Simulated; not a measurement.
# Bands by layer and vacuum level of monolayer ZrBrN, part 3 of 3

Aim: the bands that angle-resolved photoemission would see on monolayer ZrBrN, and the vacuum level.

DFT, PBEsol, plane-wave PAW, default files, scalar-relativistic.

So far, gap on the k-mesh (eV): step 2 (relaxation) 1.68.

**3. Bands by layer (continued)**

Shapes are the site's partial DOS without matrix elements, which overweights lines from ligand s bands. The intensity by emission energy less the core level's binding energy, zero at the valence-band maximum; read off at these points; 7 of 10 lines; values in % of the unpolarised maximum:

```tsv
emission energy less the core level's binding energy (eV)	Br K-beta valence	Br K-beta valence, E along x	Br K-beta valence, E along y	Br K-beta valence, E along z	Br L3-N1	Zr L-beta2	N K
-28.0	0.544	0.515	0.515	0.601	0.213	0.617	0.0596
-27.0	0.764	0.703	0.703	0.887	0.337	1.38	0.401
-26.0	0.889	0.823	0.823	1.02	0.465	1.81	9.79
-25.0	0.727	0.695	0.695	0.791	0.347	0.875	0.131
-24.0	0.643	0.628	0.628	0.673	0.380	0.625	0.0454
-23.0	0.643	0.635	0.635	0.659	0.458	0.596	0.0290
-22.0	0.680	0.675	0.675	0.690	0.577	0.639	0.0240
-21.0	0.740	0.737	0.737	0.747	0.753	0.727	0.0227
-20.0	0.819	0.817	0.817	0.824	1.03	0.862	0.0230
-19.0	0.919	0.918	0.918	0.922	1.49	1.07	0.0245
-18.0	1.04	1.04	1.04	1.05	2.37	1.39	0.0270
-17.0	1.21	1.21	1.21	1.21	4.31	1.97	0.0306
-16.0	1.43	1.44	1.44	1.42	10.1	3.23	0.0365
-15.0	1.77	1.78	1.78	1.74	40.2	6.93	0.0769
-14.0	2.12	2.13	2.13	2.12	95.4	14.5	0.399
-13.0	2.42	2.40	2.40	2.47	25.2	23.3	0.402
-12.0	2.84	2.81	2.81	2.89	8.29	22.8	0.123
-11.0	3.45	3.42	3.42	3.50	3.67	8.75	0.0891
-10.0	4.40	4.36	4.36	4.48	2.10	5.36	0.113
-9.0	5.88	5.82	5.82	6.00	1.38	5.02	0.155
-8.0	8.32	8.23	8.23	8.52	1.01	6.17	0.231
-7.0	12.7	12.6	12.6	13.1	0.816	9.42	0.390
-6.0	21.8	21.4	21.4	22.4	0.815	18.6	0.896
-5.0	40.9	40.0	40.0	42.9	1.46	47.4	19.8
-4.0	71.1	68.8	68.8	75.6	2.37	92.3	79.6
-3.0	92.8	89.8	89.8	98.7	2.39	89.3	62.5
-2.3	99.4	97.2	97.2	104	1.62	70.4	42.2
-2.0	99.9	99.0	99.0	102	1.36	65.7	62.1
-1.0	80.5	85.7	85.7	70.0	0.668	45.0	61.4
0.0	45.9	49.6	49.6	38.3	0.399	20.9	15.4
1.0	23.8	25.3	25.3	20.6	0.250	9.38	0.836
```

Shapes are the site's partial DOS without matrix elements, which overweights lines from ligand s bands. Emission peaks, by row:

```tsv
line	energy (eV)	height (%)
Br K-beta valence	-2.115	100
Br K-beta valence, E along x	-1.865	99.2
Br K-beta valence, E along y	-1.865	99.2
Br K-beta valence, E along z	-2.315	103.9
Br L3-N1	-14.16	100
Zr L-beta2	-12.51	28.8
Zr L-beta2	-3.565	100
N K	-26.16	12.55
N K	-3.715	100
N K	-1.865	67.08
N K	-1.365	73.03
N K	-0.6646	71.25
N K, E along x	-26.16	14.14
N K, E along x	-3.565	102.4
N K, E along x	-1.915	75.41
N K, E along x	-1.365	73.75
N K, E along x	-0.7146	60.83
N K, E along y	-26.16	14.14
N K, E along y	-3.565	102.4
N K, E along y	-1.915	75.41
N K, E along y	-1.365	73.75
N K, E along y	-0.7146	60.83
N K, E along z	-26.11	9.764
N K, E along z	-3.815	111.4
N K, E along z	-3.015	65.66
N K, E along z	-1.315	71.97
N K, E along z	-0.6646	92.45
```

Table of broadened DOS, unweighted empty DOS by E, zero at the valence-band maximum; read off at these points:

E (eV), broadened DOS, unweighted empty DOS (states/eV/cell) and a bar:
```
    -0.94       0.00 
    -0.74       0.00 
    -0.54       0.00 
    -0.34       0.00 
    -0.14       0.00 
    -0.04       0.00 
     0.16       0.00 
     0.36       0.00 
     0.56       0.00 
     0.76       0.00 
     0.96       0.00 
     1.16       0.01 
     1.36       0.06 
     1.56       0.19 #
     1.76       0.37 ##
     1.86       0.44 ###
     2.06       0.55 ####
     2.26       0.71 #####
     2.46       1.10 #######
     2.66       2.02 #############
     2.86       3.03 ####################
     3.06       3.40 ######################
     3.26       3.51 #######################
     3.46       3.77 #########################
     3.66       4.13 ###########################
     3.76       4.33 ############################
     3.96       4.59 ##############################
     4.16       4.51 #############################
     4.36       4.27 ############################
     4.56       4.23 ############################
```

The spectra weight each projected shell by its atomic cross section (Dirac–Hartree–Slater) and angular factor, for unpolarised light with the analyser at 54.7° from the beam. Broadening, on top of any smearing of the DOS itself: a Gaussian of 0.1 eV and a Lorentzian of 0.05 eV plus 0 times the binding energy (full widths), Fermi edge at 300 K. Each atom is damped by exp[−depth/(λ cos θ)], θ = 45° from the normal, λ from the universal curve. Curves are cut 10 eV under the photon energy, above any shell that the free atom's threshold puts out of reach, or at the lower edge of the window: 28.4 eV at 100 eV, 28.4 eV at 600 eV, 28.4 eV at 1486.7 eV and 28.4 eV at 5950 eV. A star in tables and legends marks shells that hold the states left over by the projection (0.4 % of the filled ones), a stand-in for orbitals that the files don't project on. Dipole terms alone, which is rough above 3 keV; no background, satellites or final-state effects.

Share of each shell in the spectrum's area (%), by photon energy:

```tsv
shell	100 eV	600 eV	1486.7 eV	5950 eV
Br 4s	9.4	8.5	10.2	18.6
Br 4p	11.9	20.0	20.2	16.7
Zr 4p	20.7	50.5	58.4	60.0
Zr 4d	4.1	12.1	6.4	1.6
N 2s	17.8	6.4	3.7	2.0
N 2p	35.6	2.0	0.5	0.1
```

Cross sections used, in Mb an electron:

```tsv
shell	100 eV	600 eV	1486.7 eV	5950 eV
Br 4s	0.072	0.0060	0.0013	7.8e-5
Br 4p	0.032	0.0050	8.7e-4	2.4e-5
Zr 4p	0.067	0.012	0.0024	8.2e-5
Zr 4d	0.029	0.0064	5.6e-4	4.9e-6
N 2s	0.23	0.0060	5.8e-4	1.0e-5
N 2p	0.17	6.8e-4	2.8e-5	1.2e-7
```

Regions along c: top from 12.4 to 18.1 Å, middle from 9.1 to 12.4 Å.

States with weight above 0.08 nearest the zero at K of the zone, within the window kept, -5.2 to 5.7 eV (levels that the program groups as degenerate share a row):

```tsv
E (eV)	weight, total	weight, top	weight, middle
-4.28	2.00	0.60	0.79
-3.74	1.00	0.04	0.92
-3.30	2.00	0.91	0.18
-2.81	1.00	0.43	0.14
-2.77	1.00	0.43	0.13
-2.30	2.00	0.28	1.45
-1.55	2.00	0.42	1.15
-0.38	1.00	0.04	0.93
1.65	1.00	0.09	0.81
2.75	1.00	0.13	0.74
```

States with weight above 0.08 nearest the zero at Γ of the zone, within the window kept, -5.2 to 5.7 eV (levels that the program groups as degenerate share a row):

```tsv
E (eV)	weight, total	weight, top	weight, middle
-4.02	1.00	0.20	0.59
-3.50	2.00	0.14	1.71
-3.40	1.00	0.40	0.19
-2.34	1.00	0.36	0.28
-0.64	2.00	0.90	0.19
-0.52	2.00	0.92	0.16
-0.03	1.00	0.17	0.67
2.68	2.00	0.39	1.22
3.32	1.00	0.15	0.69
3.77	2.00	0.48	1.04
```

States with weight above 0.08 nearest the zero at M of the zone, within the window kept, -5.2 to 5.7 eV (levels that the program groups as degenerate share a row):

```tsv
E (eV)	weight, total	weight, top	weight, middle
-3.34	1.00	0.30	0.40
-3.12	1.00	0.07	0.85
-2.91	1.00	0.16	0.67
-2.62	1.00	0.42	0.17
-1.73	1.00	0.48	0.04
-1.61	1.00	0.44	0.12
-1.25	1.00	0.19	0.62
-1.00	1.00	0.03	0.94
-0.87	1.00	0.14	0.71
3.17	1.00	0.08	0.83
```

The largest force component on a free atom is 0.092 eV/Å. The relaxation held a dispersion term that this run leaves out, so the two needn't agree; the term doesn't enter the levels.

**4. Density and potential on the grid**

The density, the localisation function and the potential are written on the grid, to look at the bonding.

input.yaml

```yaml
crystal:
  lattice:
    - [3.5958366903, 0.0, 0.0]
    - [-1.7979183452, 3.1140859217, 0.0]
    - [0.0, 0.0, 21.5551785715]
  atoms:
    - { symbol: Br, position: [0.0, 0.0, 0.6510071949] }
    - { symbol: Zr, position: [0.3333333333, 0.6666666667, 0.5601260051] }
    - { symbol: "N", position: [0.6666666667, 0.3333333333, 0.5399575101] }
    - { symbol: "N", position: [0.3333333333, 0.6666666667, 0.4600424899] }
    - { symbol: Zr, position: [0.6666666667, 0.3333333333, 0.4398739949] }
    - { symbol: Br, position: [0.0, 0.0, 0.3489928051] }
kpoints:
  mp_grid: { grid: [12, 12, 1] }
scf:
  occupations: { method: fermi_dirac, width: 0.02 }
  n_extra_bands: 8
hamiltonian:
  xc: pbesol
  pseudopotentials: { kind: paw }
output:
  forces: true
  write_density: true
  write_potential: true
  elf: true
  volumetric_format: npy
```

Command:

```sh
$ dft run input.yaml --threads 2 --pin off --max-ram 4096MiB --backend cpu --events-out ev --progress --plain --runs-dir out
```

Numbers of over 12 decimals in the logs are rounded to 6 here.

The program printed:

```text
[...]
Crystal: 6 atoms, lattice volume = 241.369 Å³
Basis set: ecut = 420 eV, 4645 PW (Γ), exchange–correlation on 50×50×300 points (8 copies of the dense FFT grid, shifted against one another)
Bands: 32, of which v1, the nominal top of the filled ones, is band 24 counted from 1 (23 counted from 0)
Symmetry: 12 space group operations
[...]
k-points: 19 of 144
[...]
SCF iter   1: F=—  HF=-14497.643181 eV  |F-HF|=—  |Δ(HF+E_count)|=         —  Δρ=6.67e-3  dr2=1.23e-1  ethr=1.77e-3  ⟨swp⟩=8.9  Hψ=3351  notcnv=0
[...]
SCF iter   7: F=-14497.621992 eV  HF=-14497.621992 eV  |F-HF|=7.40e-8  |Δ(HF+E_count)|=   2.00e-7  Δρ=4.58e-6  dr2=6.87e-8  ethr=2.08e-10  ⟨swp⟩=19.3  Hψ=6087  notcnv=0
SCF 1 converged in 7 iterations: F = -14497.621992 eV  dr2 = 6.87e-8
[...]
SCF converged after 7 iterations
Free energy (F): -14497.621992 eV
[...]
Internal energy: -14497.621992 eV  (E = F + TS)
E sigma→0 (E₀):  -14497.621992 eV
Fermi energy:    1.319381 eV
[...]
--- Forces (eV/Å), atoms counted from 1 ---
  atom   1  Br    -0.00000000    -0.00000000     0.09179119
  atom   2  Zr     0.00000000    -0.00000000     0.03496533
  atom   3  N     -0.00000000     0.00000000     0.01380987
  atom   4  N      0.00000000    -0.00000000    -0.01380987
  atom   5  Zr    -0.00000000     0.00000000    -0.03496533
  atom   6  Br     0.00000000     0.00000000    -0.09179119
  max |Σ_I F_I| component: 2.31e-17 eV/Å
--- Band table (eV; the first three rows and the last of 19) ---
  k-point 0: bands = [... 20 lower, -0.1586, -0.0335, -0.0335, 0.4523, 3.1618, 3.1618, 3.8078, 4.2591, ... 4 higher]
  k-point 1: bands = [... 20 lower, -0.3992, -0.2805, -0.0919, 0.4839, 3.2292, 3.2852, 3.7896, 4.3201, ... 4 higher]
  k-point 2: bands = [... 20 lower, -1.0549, -0.5477, -0.2672, 0.3143, 3.3789, 3.4776, 3.9928, 4.4702, ... 4 higher]
  k-point 18: bands = [... 20 lower, -1.8120, -1.0637, -1.0637, 0.1040, 2.1319, 3.2365, 4.9695, 4.9695, ... 4 higher]
```

Run time: 4.9 s. Hardware: 2 threads of Arm Neoverse V2, shared host; peak memory 0.53 GiB; 9.6 s of CPU time.

Electrostatic potential energy in the ca plane at fractional y = 0.333, with atoms of N and Zr within 0.2 Å of it. With pseudopotentials it is smooth inside the atoms' cores, unlike the true potential.

Values in eV, 5 rows by 16 columns, each cell a mean:
```
  7   7   7   7   7   7   6   3 -16 -27  -2 -10   3   4   6   7
  7   7   7   7   7   7   6   2 -33 -47 -15 -43   3   6   6   7
  7   7   7   7   7   7   6   3 -17 -29  -3 -12   3   5   6   7
  7   7   7   7   7   6   4   1   1   0   2  -5  -2   0   4   6
  7   7   7   7   7   6   3   0   2   0   2  -6  -3   0   3   6
```
Columns run along c (16.0 Å, from fractional 0.02 to 0.77 of the cell; values clipped at the 3rd and 97th percentile), rows up along a (3.6 Å). Atoms in or near the plane, at fractional coordinates: N at (0.54, 0.67), Zr at (0.44, 0.67).

Valence density in the ca plane at fractional y = 0.333, with atoms of N and Zr within 0.2 Å of it. It is the smooth field of the valence electrons, not physical close to the nuclei.

Ten steps, logarithmic in the rise over the least value, from '0' (0.0 e/Å³) to '9' (3.9 e/Å³), each cell a mean:
```
00001233334676544565433333321000000000000000
00001122246999756788642222110000000000000000
00000112248999967999742111100000000000000000
00000112247999866899742111100000000000000000
00001223335788645677532222210000000000000000
00012344433455433455433344321000000000000000
00012455543344433344444455432000000000000000
00012455543344433345544555532000000000000000
00012345443344433344433454431000000000000000
```
Columns run along c (16.0 Å, from fractional 0.23 to 0.98 of the cell), rows up along a (3.6 Å). Atoms in or near the plane, at fractional coordinates: N at (0.54, 0.67), Zr at (0.44, 0.67).

ELF in the ca plane at fractional y = 0.333, with atoms of N and Zr within 0.2 Å of it. It is the smooth field of the valence electrons, not physical close to the nuclei.

Ten even steps from '0' (0.00) to '9' (0.86), each cell a mean:
```
00000000000000001356641245311577521245543100
00000000000000000011112798843888972001100000
00000000000000000000004952774852884000000000
00000000000000000000003875864875883000000000
00000000000000000123321588622799851123321000
00000000000000013578762112211243211367764210
00000000000000125799984124653101211589987420
00000000000000136899984136763101311699997520
00000000000000024789873112332111111489986310
```
Columns run along c (16.0 Å, from fractional 0.02 to 0.77 of the cell), rows up along a (3.6 Å). Atoms in or near the plane, at fractional coordinates: N at (0.54, 0.67), Zr at (0.44, 0.67).

**5. Constant-energy maps**

Analysers record intensity over the zone at fixed energy, so the same weights are taken on a square grid of wave vectors.

input.yaml, the sections that differ from step 4:

```yaml
output:
  forces: true
  write_potential: true
  volumetric_format: []
  eigenstates:
    kpoints:
      - [0.2955046, -0.2578632, 0.0]
      - [0.3542126, -0.2872172, 0.0]
      - [0.4129205, -0.3165712, 0.0]
      - [0.4716285, -0.3459251, 0.0]
      - [-0.4696636, -0.3752791, 0.0]
      - [-0.4109556, -0.4046331, 0.0]
      # [... 161 more points ...]
      - [-0.0587079, 0.029354, 0.0]
      - [0.0, 0.0, 0.0]
    e_range: [-3.0, 1.5]
    unfold:
      supercell_matrix: [[1, 0, 0], [0, 1, 0], [0, 0, 1]]
      layers:
        axis: 3
        edges: [0.162374, 0.423972, 0.576028, 0.576492, 0.837626]
# crystal, kpoints, scf, hamiltonian: as in step 4
```

The program printed:

```text
[...]
Crystal: 6 atoms, lattice volume = 241.369 Å³
Basis set: ecut = 420 eV, 4645 PW (Γ), exchange–correlation on 50×50×300 points (8 copies of the dense FFT grid, shifted against one another)
Bands: 32, of which v1, the nominal top of the filled ones, is band 24 counted from 1 (23 counted from 0)
Symmetry: 12 space group operations
[...]
k-points: 19 of 144
[...]
SCF iter   1: F=—  HF=-14497.643181 eV  |F-HF|=—  |Δ(HF+E_count)|=         —  Δρ=6.67e-3  dr2=1.23e-1  ethr=1.77e-3  ⟨swp⟩=8.9  Hψ=3351  notcnv=0
[...]
SCF iter   7: F=-14497.621992 eV  HF=-14497.621992 eV  |F-HF|=7.40e-8  |Δ(HF+E_count)|=   2.00e-7  Δρ=4.58e-6  dr2=6.87e-8  ethr=2.08e-10  ⟨swp⟩=19.3  Hψ=6087  notcnv=0
SCF 1 converged in 7 iterations: F = -14497.621992 eV  dr2 = 6.87e-8
[...]
SCF converged after 7 iterations
Free energy (F): -14497.621992 eV
[...]
Internal energy: -14497.621992 eV  (E = F + TS)
E sigma→0 (E₀):  -14497.621992 eV
Fermi energy:    1.319381 eV
[...]
--- Forces (eV/Å), atoms counted from 1 ---
  atom   1  Br    -0.00000000    -0.00000000     0.09179119
  atom   2  Zr     0.00000000    -0.00000000     0.03496533
  atom   3  N     -0.00000000     0.00000000     0.01380987
  atom   4  N      0.00000000    -0.00000000    -0.01380987
  atom   5  Zr    -0.00000000     0.00000000    -0.03496533
  atom   6  Br     0.00000000     0.00000000    -0.09179119
  max |Σ_I F_I| component: 2.31e-17 eV/Å
--- Band table (eV; the first three rows and the last of 19) ---
  k-point 0: bands = [... 20 lower, -0.1586, -0.0335, -0.0335, 0.4523, 3.1618, 3.1618, 3.8078, 4.2591, ... 4 higher]
  k-point 1: bands = [... 20 lower, -0.3992, -0.2805, -0.0919, 0.4839, 3.2292, 3.2852, 3.7896, 4.3201, ... 4 higher]
  k-point 2: bands = [... 20 lower, -1.0549, -0.5477, -0.2672, 0.3143, 3.3789, 3.4776, 3.9928, 4.4702, ... 4 higher]
  k-point 18: bands = [... 20 lower, -1.8120, -1.0637, -1.0637, 0.1040, 2.1319, 3.2365, 4.9695, 4.9695, ... 4 higher]
```

Wall time 29 s (2 threads); peak memory 0.88 GiB.

A(k, E = -0.30 eV), top over kx and ky. Zero: valence-band maximum; centre [0, 0, 0]; axes [1, 0, 0], [0, 1, 0].

Values in eV⁻¹, 12 rows by 16 columns, each cell a mean:
```
0.12 0.04 0.02 0.02 0.03 0.02 0.02 0.02 0.02 0.02 0.02 0.03 0.02 0.02 0.04 0.12
0.24 0.04 0.02 0.03 0.05 0.03 0.02 0.02 0.02 0.02 0.03 0.05 0.03 0.02 0.04 0.24
0.06 0.03 0.02 0.02 0.02 0.02 0.03 0.03 0.03 0.03 0.02 0.02 0.02 0.02 0.03 0.06
0.03 0.02 0.02 0.02 0.03 0.07 0.25 0.30 0.30 0.25 0.07 0.03 0.02 0.02 0.02 0.03
0.02 0.02 0.02 0.03 0.05 0.34 0.73 0.52 0.52 0.73 0.34 0.05 0.03 0.02 0.02 0.02
0.04 0.03 0.02 0.04 0.17 0.58 0.19 0.23 0.23 0.19 0.58 0.17 0.04 0.02 0.03 0.04
0.04 0.03 0.02 0.04 0.17 0.58 0.19 0.23 0.23 0.19 0.58 0.17 0.04 0.02 0.03 0.04
0.02 0.02 0.02 0.03 0.05 0.34 0.73 0.52 0.52 0.73 0.34 0.05 0.03 0.02 0.02 0.02
0.03 0.02 0.02 0.02 0.03 0.07 0.25 0.30 0.30 0.25 0.07 0.03 0.02 0.02 0.02 0.03
0.06 0.03 0.02 0.02 0.02 0.02 0.03 0.03 0.03 0.03 0.02 0.02 0.02 0.02 0.03 0.06
0.24 0.04 0.02 0.03 0.05 0.03 0.02 0.02 0.02 0.02 0.03 0.05 0.03 0.02 0.04 0.24
0.12 0.04 0.02 0.02 0.03 0.02 0.02 0.02 0.02 0.02 0.02 0.03 0.02 0.02 0.04 0.12
```
Columns: kx (Å⁻¹) from -1.23 to 1.23; rows upwards: ky (Å⁻¹) from -1.23 to 1.23.

A(k, E = -0.80 eV), top over kx and ky. Zero: valence-band maximum; centre [0, 0, 0]; axes [1, 0, 0], [0, 1, 0].

Ten even steps from '_' (0.02 eV⁻¹) to '@' (4.12 eV⁻¹):
```
______________________..::..______________________
______________________::..::______________________
__________________________________________________
______________________......______________________
______________________::::::______________________
____....________________..________________....____
__..::..__..__________________________..__..::..__
__..::____::..______________________..::____::..__
____..__..::..________..--..________..::..__..____
________::..________::**::**::________..::________
________________..**--######--**..________________
________________..====**@@**====..________________
__________________##==@@..@@==##__________________
________________..====**@@**====..________________
________________..**--######--**..________________
________::..________::**::**::________..::________
____..__..::..________..--..________..::..__..____
__..::____::..______________________..::____::..__
__..::..__..__________________________..__..::..__
____....________________..________________....____
______________________::::::______________________
______________________......______________________
__________________________________________________
______________________::..::______________________
______________________..::..______________________
```
Columns: kx (Å⁻¹) from -1.23 to 1.23; rows upwards: ky (Å⁻¹) from -1.23 to 1.23.

In the map at -0.30 eV the intensity peaks 0.46 Å⁻¹ from the map's centre (the map runs past the first zone), and 5 % of the points pass 30 % of that peak; the grid step of 0.10 Å⁻¹ is coarse against sharp contours.

**6. Results**

```
ionisation potential                                                          : 6.21 eV
electron affinity (Kohn–Sham)                                                 : 4.56 eV
Zr 4d centre of the filled part above −10 eV, from the plotted curve, layer 3 : -3.06 eV
```

**Reading.** The valence top of monolayer ZrBrN lies 6.21 eV below the vacuum and the lowest empty level 4.56 eV. The gap on the path is indirect, from a point between K and Γ to K. At 1486.7 eV the valence spectrum has its highest listed peaks within 13 eV at 1.9 eV (Br 4p), 3.0 eV (Br 4p), 3.4 eV (Br 4p), 3.8 eV (Br 4p) and 12.4 eV (N 2s), and the deeper Zr 4p line at 26.1 eV is higher still (without the spin–orbit splitting that a measurement shows). The shell named is the one with most of the intensity, cross sections included, not always the one with most states there. In the main run, from 1486.7 eV towards hard X-rays the Br 4s share grows by 8 points, as its cross section falls more slowly with photon energy than those of the shells it gains on. The structure comes from a computed Materials Project entry, not from a measurement. The affinity uses the Kohn–Sham gap, which is too small, so the true affinity is lower and the true ionisation potential usually higher.

[Logs are printed without paths, hosts, clocks, repeated set-up lines and the standing remarks that a program may print on its own settings, such as how far it seeks lower states.]

[Hosts, paths, dates, database ids (printed as entryN), source tags and the programs' standing remarks are cut or masked in the printed files.]

[Maps of the electrostatic potential energy from the program leave out the sawtooth potential of an applied field or a dipole correction, so their vacuum need not be flat; work functions include it.]
